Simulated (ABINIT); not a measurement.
# Beyond one shot: WS2 (Tungstenite), part 3 of 3

Aim: iterate the self-energy on WS2 (Tungstenite) and follow the gap from cycle to cycle.

ABINIT 10.8.3; PBEsol and many-body steps on it, plane waves. Known limits of the many-body steps: not at the basis limit; no spin-orbit coupling; coarse k mesh.

So far. Step 8 (evGW0, cycle 4): Against the cycle before, the gap moves by −0.003 eV. Step 11 (evGW, cycle 1): Against G0W0 in ABINIT (3×3×1 mesh, 346 bands, screening to 179.6 eV, Godby-Needs plasmon pole), the gap moves by +0.149 eV.

### 13. Screening, 3×3×1 mesh, 346 bands, screening to 179.6 eV

This step: RPA screening on PBEsol from quasiparticle energies, plane waves, norm-conserving pseudopotentials.

Input file run.abi:

```
acell 3*1.0 Angstrom
rprim 
  3.153199999992 0.000000000002 0.000000000000
  -1.576599999998 2.730751303206 0.000000000000
  0.000000000000 0.000000000000 12.323000000000
ntypat 2
znucl 74 16
natom 6
typat 1 1 2 2 2 2
xred 
  0.333333333333 0.666666666667 0.250000000000
  0.666666666667 0.333333333333 0.750000000000
  0.333333333333 0.666666666667 0.622500000000
  0.666666666667 0.333333333333 0.122500000000
  0.333333333333 0.666666666667 0.877500000000
  0.666666666667 0.333333333333 0.377500000000
pp_dirpath "pseudos"
pseudos "W.upf, S.upf"
ecut 31
ngkpt 3 3 1
nshiftk 1
shiftk 0 0 0
kptopt 1
chksymbreak 0
istwfk *1
occopt 1
irdwfk 1
optdriver 3
nband 346
ecuteps 6.6
inclvkb 2
awtr 1
symchi 1
irdqps 1
gwcalctyp 10
nqptdm 2
qptdm 
  0.3333333333 0.0000000000 0.0000000000
  0.3333333333 0.3333333333 0.0000000000
indata_prefix "in"
outdata_prefix "out"
tmpdata_prefix "tmp"
```

Input file mrgscr.stdin:

```
2
merged
q0_SCR
out_SCR
1
```

The run is started by

```
$ OMP_NUM_THREADS=1 mpirun -n 4 abinit run.abi > log; mrgscr < mrgscr.stdin
```

Numbers of over 12 decimals in the logs are rounded to 6 here.

Output:

```text
.Version 10.8.3 of ABINIT. v10.8.2 released Aug 2026.

 Symmetries : space group P6_3/m m c (#194); Bravais hP (primitive hexag.)
[... echo of the input left out ...]
== DATASET  1 ==================================================================
-   mpi_nproc: 4, omp_nthreads: 1 (-1 if OMP is not activated)

--- !DatasetInfo
iteration_state: {dtset: 1, }
dimensions: {natom: 6, nkpt: 3, mband: 346, nsppol: 1, nspinor: 1, nspden: 1, mpw: 5917, }
cutoff_energies: {ecut:  31.0, pawecutdg:  -1.0, }
[...]
q-point number  2        q = ( 0.333333, 0.333333, 0.000000) [r.l.u.]
--------------------------------------------------------------------------------
[... chi0 elements left out ...]
  Average fulfillment of the sum rule on Im[epsilon] for q-point    3 :     91.66  [%]

== END DATASET(S) ==============================================================
================================================================================

 -outvars: echo values of variables after computation  --------
           etotal      0.0000000000E+00
            nband         346
             nkpt           3
          spgroup         194
 [... the other variables as echoed above ...]

 Calculation completed.
```

The job ended after 36 s (4 MPI ranks of Arm Neoverse V1, shared host; peak memory 1.1 GiB; 2.4 min of CPU time).

Numbers from this step:

```
plasma frequency                    : 25.99 eV
plane waves in the screening matrix : 573
```

This screening reads the quasiparticle levels of the cycle before.

### 14. evGW, cycle 2

This step: evGW on PBEsol, plane waves, norm-conserving pseudopotentials.

Edit run.abi of step 13 so:

```diff
@@ -27,14 +27,20 @@
 irdwfk 1
-optdriver 3
+optdriver 4
 nband 346
-ecuteps 6.6
-inclvkb 2
-awtr 1
-symchi 1
-irdqps 1
 gwcalctyp 10
-nqptdm 2
-qptdm 
+ecutsigx 31
+symsigma 1
+nkptgw 3
+kptgw 
+  0.0000000000 0.0000000000 0.0000000000
   0.3333333333 0.0000000000 0.0000000000
   0.3333333333 0.3333333333 0.0000000000
+bdgw 
+  13 32
+  13 32
+  13 32
+ecuteps 6.6
+irdscr 1
+ppmodel 1
+irdqps 1
 indata_prefix "in"
```

The run is started by

```
$ OMP_NUM_THREADS=1 mpirun -n 4 abinit run.abi > log
```

Output:

```text
.Version 10.8.3 of ABINIT. v10.8.2 released Aug 2026.

 Symmetries : space group P6_3/m m c (#194); Bravais hP (primitive hexag.)
[... echo of the input left out ...]
== DATASET  1 ==================================================================
-   mpi_nproc: 4, omp_nthreads: 1 (-1 if OMP is not activated)

--- !DatasetInfo
iteration_state: {dtset: 1, }
dimensions: {natom: 6, nkpt: 3, mband: 346, nsppol: 1, nspinor: 1, nspden: 1, mpw: 5917, }
cutoff_energies: {ecut:  31.0, pawecutdg:  -1.0, }
[...]
Convergence of QP corrections
 >>>>> For spin  1 <<<<<
.  kptgw no:  1; Maximum DeltaE = ( -13.748  -0.000) for band index:  1
.  kptgw no:  2; Maximum DeltaE = (  -0.001  -0.000) for band index:  1
.  kptgw no:  3; Maximum DeltaE = (  -0.001   0.000) for band index:  3

== END DATASET(S) ==============================================================
================================================================================

 -outvars: echo values of variables after computation  --------
           etotal      0.0000000000E+00
            nband         346
             nkpt           3
          spgroup         194
 [... the other variables as echoed above ...]

 Calculation completed.
```

It took 5.8 min on 4 MPI ranks; peak memory 1.5 GiB; 23 min of CPU time.

This step gave:

* quasiparticle gap on the points computed: 2.132 eV
* gap of the density functional on the mesh: 1.282 eV
* k of the valence top: 0, 0, 0
* k of the conduction bottom: 0.3333, 0.3333, 0
* least direct quasiparticle gap on the computed points: 2.666 eV

Against the cycle before, the gap moves by +0.000 eV.

### 15. Side by side

Times are wall times on 4 MPI ranks of Arm Neoverse V1, shared host, good to a factor of about two. A run's time includes the screening step that it read.

```tsv
run	mesh	bands	screening cutoff (eV)	DFT gap (eV)	gap on the mesh (eV)	direct (eV)	ε∞ used	time
G0W0	3×3×1	346	179.6	1.282	1.983	2.512	17.62	2.2 min
evGW0, cycle 1	3×3×1	346	179.6	1.282	2.179	2.705	17.62	7.3 min
evGW0, cycle 2	3×3×1	346	179.6	1.282	2.048	2.576	17.62	7.3 min
evGW0, cycle 3	3×3×1	346	179.6	1.282	2.067	2.595	17.62	7.3 min
evGW0, cycle 4	3×3×1	346	179.6	1.282	2.064	2.592	17.62	7.3 min
evGW, cycle 1	3×3×1	346	179.6	1.282	2.132	2.666	14.94	7.3 min
evGW, cycle 2	3×3×1	346	179.6	1.282	2.132	2.666	14.65	7.3 min
```

### 16. What came out

- G0W0: 1.983 eV
- evGW0, cycle 1: 2.179 eV
- evGW0, cycle 2: 2.048 eV
- evGW0, cycle 3: 2.067 eV
- evGW0, cycle 4: 2.064 eV
- evGW, cycle 1: 2.132 eV
- evGW, cycle 2: 2.132 eV
- known limits: not at the basis limit; no spin-orbit coupling; coarse k mesh

**Reading.** Only the bands that the input lists are updated; the others, empty or deep, keep the functional's energies or take a rigid shift. The evGW loop starts from the last levels of evGW0, so its cycles and time come on top of those. evGW0 ends at 2.06 eV, +0.08 eV from G0W0, after 4 cycles that took 23 min beside the first screening; the last moved the gap by 0.003 eV. evGW ends at 2.13 eV, +0.15 eV from G0W0, after 2 cycles that took 15 min beside the first screening; the last moved the gap by 0.000 eV. The first cycle of evGW0 takes the full correction, without the factor Z, so it overshoots the one-shot value. Bands and cutoff are finite, so the gap is not at the basis limit. The miss can reach some tenths of an eV and take either sign; the mesh is an error of its own. In the G0W0 runs levels were corrected at 2 k points alone, so a gap called «on the mesh» is the least over those, and an edge elsewhere would be missed. A denser mesh or path gives a starting gap of 0.93 eV: the GW mesh misses a band edge, so its gaps are not the fundamental one. The 3×3×1 mesh is coarse for this cell, which bears on the long-range parts of exchange and screening. In the updated screening the q = 0 part is built from Kohn-Sham bands under a rigid shift, the other q from the quasiparticle levels. The many-body steps are scalar-relativistic: spin-orbit coupling is not in them.

[Paths, hosts, dates, memory and timing lines, banners, echoed tables and standing remarks are left out of the program output.]

[Logs are printed without paths, hosts, clocks, repeated set-up lines and the standing remarks that a program may print on its own settings, such as how far it seeks lower states.]

[Runs of the session that timed out or met a known fault of the program may be left out.]

[Hosts, paths, dates, database ids (printed as entryN), source tags and the programs' standing remarks are cut or masked in the printed files.]

[G0W0 gaps are taken among the corrected bands and points alone; a level outside them can change the order at an edge.]

[Where the unnamed code stands beside ABINIT at settings called matched, ABINIT's density can come from a denser mesh and the files from another edition; pairs whose starting gaps differed by over 0.03 eV were left out, so agreement reads better than it is.]
